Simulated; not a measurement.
# AlN (F-43m): modes against biaxial strain in the (001) plane, part 3 of 3

Aim: how do the optical modes of AlN (F-43m) shift and split under this strain?

DFT PBE, scalar-relativistic, plane waves, PAW; PAW set soft_1.

So far, mean high-frequency dielectric constant: step 4 (zone-centre response at rest) 4.62; step 6 (strain 4 %) 4.73.

**8. Zone-centre modes of the member: biaxial strain of -4 % in the (001) plane**

The zone-centre modes follow for biaxial strain of -4 % in the (001) plane, with the response to a field.

Contents of input.yaml:

```yaml
crystal:
  lattice:
    - [0.0, 2.113207896, 2.286107309]
    - [2.113207896, 0.0, 2.286107309]
    - [2.113207896, 2.113207896, 0.0]
  atoms:
    - { symbol: "N", position: [0.25, 0.25, 0.25] }
    - { symbol: Al, position: [0.0, 0.0, 0.0] }
kpoints:
  mp_grid: { grid: [12, 12, 12] }
hamiltonian:
  xc: pbe
  pseudopotentials: { kind: paw, paw: { folder: soft_1 } }
scf:
  occupations: { method: fixed }
output:
  eigenvalues: true
phonons:
  method: dfpt
  dielectric: true
  rigid_motions: translations
```

Started as:

```console
$ dft run input.yaml --threads 4 --pin off --max-ram 10240MiB --backend cpu --events-out ev --progress --plain --runs-dir out
```

Numbers of over 12 decimals in the logs are rounded to 6 here.

The program printed:

```text
[...]
Crystal: 2 atoms, lattice volume = 20.418 Å³
Basis set: ecut = 420 eV, 379 PW (Γ), exchange–correlation on 48×48×48 points (8 copies of the dense FFT grid, shifted against one another)
Bands: 8, of which v1, the nominal top of the filled ones, is band 4 counted from 1 (3 counted from 0)
Symmetry: 8 space group operations
k-points: 868 of 1728 (irreducible under 1 space group operation, time reversal used)
[...]
optical modes at Γ + LO–TO along q̂ = [1.0000, 0.0000, 0.0000]:
      ω (cm⁻¹)  modes    IR ((D/Å)²/amu)
[...]
optical modes at Γ + LO–TO along q̂ = [0.0000, 1.0000, 0.0000]:
      ω (cm⁻¹)  modes    IR ((D/Å)²/amu)
[...]
696.35      1            16.8601
        893.46      1            16.1008
  optical modes at Γ + LO–TO along q̂ = [0.0000, 0.0000, 1.0000]:
      ω (cm⁻¹)  modes    IR ((D/Å)²/amu)
        656.65      2            32.2016
        932.94      1            16.8601
[key lines of the parts left out:]
SCF converged after 8 iterations
Free energy (F): -924.151171 eV
Fermi energy:    7.362267 eV
```

The job ended after 17 s (4 threads of Arm Neoverse V2, shared host; peak memory 0.74 GiB).

This step gave:

```yaml
sum_rule_residual_before_enforcement: 1.07e-4 eV/Å²
miss_of_the_charge_sum_rule: 8.18e-6 e
highest_optical_mode_at_the_zone_centre_no_lo_to_term: 696.4 cm⁻¹
lowest_optical_zone_centre_mode: 656.6 cm⁻¹
mean_high_frequency_dielectric_constant: 4.577
largest_born_charge_third_of_the_trace: -2.556 e
mean_static_dielectric_constant: 8.389
top_of_the_zone_centre_spectrum_with_the_field: 932.9 cm⁻¹
```

Without the LO-TO term. Patterns of degenerate modes are one choice out of their space. Modes at Γ, with each element's share of the kinetic energy:

| mode | frequency (cm⁻¹) | symmetry | N % | Al % |
| --- | --- | --- | --- | --- |
| 1 | 0.0 | acoustic | 34 | 66 |
| 2 | 0.0 | acoustic | 34 | 66 |
| 3 | 0.0 | acoustic | 34 | 66 |
| 4 | 656.6 | E | 66 | 34 |
| 5 | 656.6 | E | 66 | 34 |
| 6 | 696.4 | B2 | 66 | 34 |

Transverse modes. Infrared lines, with heights relative to the strongest:

```csv
position (cm⁻¹),label,relative intensity
657,E,100
696,B2,52
```

Without the LO-TO term the lowest optical mode is real, 657 cm⁻¹, and the highest lies at 696.4 cm⁻¹.

**9. The series together**

The members are set side by side, also those not shown above.

Stress is positive in compression; energies are extrapolated to zero smearing, and E0 is that at rest; the axis is the normal of the plane; the edges not held and the atoms are relaxed in each cell. State of the crystal along the series:

| strain (%) | in-plane stress (GPa) | free strain along [001] (%) | E - E0 (meV/atom) | gap on mesh (eV) | ε∞ along the axis | ε∞ across the axis, mean | ε0 along the axis | ε0 across the axis, mean | largest Born charge in size, a third of the trace (e) | top mode with the field, highest of q along x, y and z (cm⁻¹) |
| --- | --- | --- | --- | --- | --- | --- | --- | --- | --- | --- |
| -4 | 13.09 | 3.855 | 32.79 | 3.074 | 4.569 | 4.582 | 8.201 | 8.482 | 2.556 | 932.9 |
| -3 | 9.38 | 2.955 | 17.9 | 3.135 | 4.572 | 4.589 | 8.286 | 8.505 | 2.552 | 916.5 |
| -2 | 5.978 | 2.015 | 7.721 | 3.196 | 4.582 | 4.599 | 8.388 | 8.54 | 2.549 | 900.3 |
| -1 | 2.858 | 1.031 | 1.857 | 3.258 | 4.599 | 4.61 | 8.508 | 8.587 | 2.548 | 884.5 |
| 0 | -6.41e-4 | 0 | 0 | 3.311 | 4.623 | 4.623 | 8.648 | 8.648 | 2.548 | 868.9 |
| 1 | -2.61 | -1.083 | 1.748 | 3.194 | 4.655 | 4.639 | 8.809 | 8.723 | 2.55 | 863.4 |
| 2 | -4.992 | -2.224 | 6.824 | 3.087 | 4.694 | 4.657 | 8.996 | 8.814 | 2.555 | 858.1 |
| 3 | -7.161 | -3.425 | 14.91 | 2.991 | 4.74 | 4.678 | 9.211 | 8.923 | 2.561 | 853.1 |
| 4 | -9.139 | -4.689 | 25.7 | 2.908 | 4.793 | 4.702 | 9.461 | 9.053 | 2.569 | 848.4 |

Without the LO-TO term; optical modes are counted from below at rest and tracked from member to member by their patterns, and modes that stay within 0.3 cm⁻¹ of each other stand once; labels, where given, are those at rest; the edges not held and the atoms are relaxed in each cell. Optical modes along the series:

| strain (%) | optical mode 1 T2, singlet (cm⁻¹) | optical mode 2 T2, doublet (cm⁻¹) |
| --- | --- | --- |
| -4 | 696.4 | 656.6 |
| -3 | 680.8 | 651.6 |
| -2 | 665.4 | 646.4 |
| -1 | 650.3 | 641 |
| 0 | 635.4 | 635.4 |
| 1 | 620.6 | 629.6 |
| 2 | 606 | 623.7 |
| 3 | 591.5 | 617.7 |
| 4 | 576.9 | 611.5 |

Value and slope at zero strain of a cubic (a lower polynomial where under five rows exist) through the rows within 2 % of rest. Slopes at rest:

```csv
mode,frequency (cm⁻¹),shift per percent of strain (cm⁻¹),shift per GPa of compressive stress (cm⁻¹)
"optical mode 1 T2, singlet",635.4,-14.82,5.43
"optical mode 2 T2, doublet",635.4,-5.68,2.08
```

**10. Summary of results**

- members: 9
- highest optical mode at the zone centre (no LO-TO term), at rest: 635.4 cm⁻¹
- biaxial modulus in the (001) plane: 273 GPa
- optical mode 1 T2, singlet, shift per percent: -14.82 cm⁻¹
- optical mode 2 T2, doublet, shift per percent: -5.68 cm⁻¹

**Reading.** The stress changes by 2.73 GPa for each percent, a biaxial modulus of 273 GPa in the (001) plane. For each percent the free edge responds with -1.06 %. The strain lowers the symmetry: the level at 635.4 cm⁻¹ splits, into 696.4 and 656.6 cm⁻¹ at -4 %. The fastest shift in the table of slopes is -14.8 cm⁻¹ for each percent (optical mode 1 T2, singlet), or 5.4 cm⁻¹ for each GPa of compressive stress. For small strain, the measured shift of a line that Raman or infrared light can see, divided by its slope, estimates the stress, if the state of stress is of this kind. For infrared-active modes these slopes hold for the transverse lines; longitudinal ones carry the field and shift otherwise. These are harmonic frequencies at zero temperature: anharmonic shifts, linewidths and thermal expansion are left out. Only the zone centre was solved, so an instability at another wavevector cannot show here.

[Logs are printed without paths, hosts, clocks, repeated set-up lines and the standing remarks that a program may print on its own settings, such as how far it seeks lower states.]

[Hosts, paths, dates, database ids (printed as entryN), source tags and the programs' standing remarks are cut or masked in the printed files.]
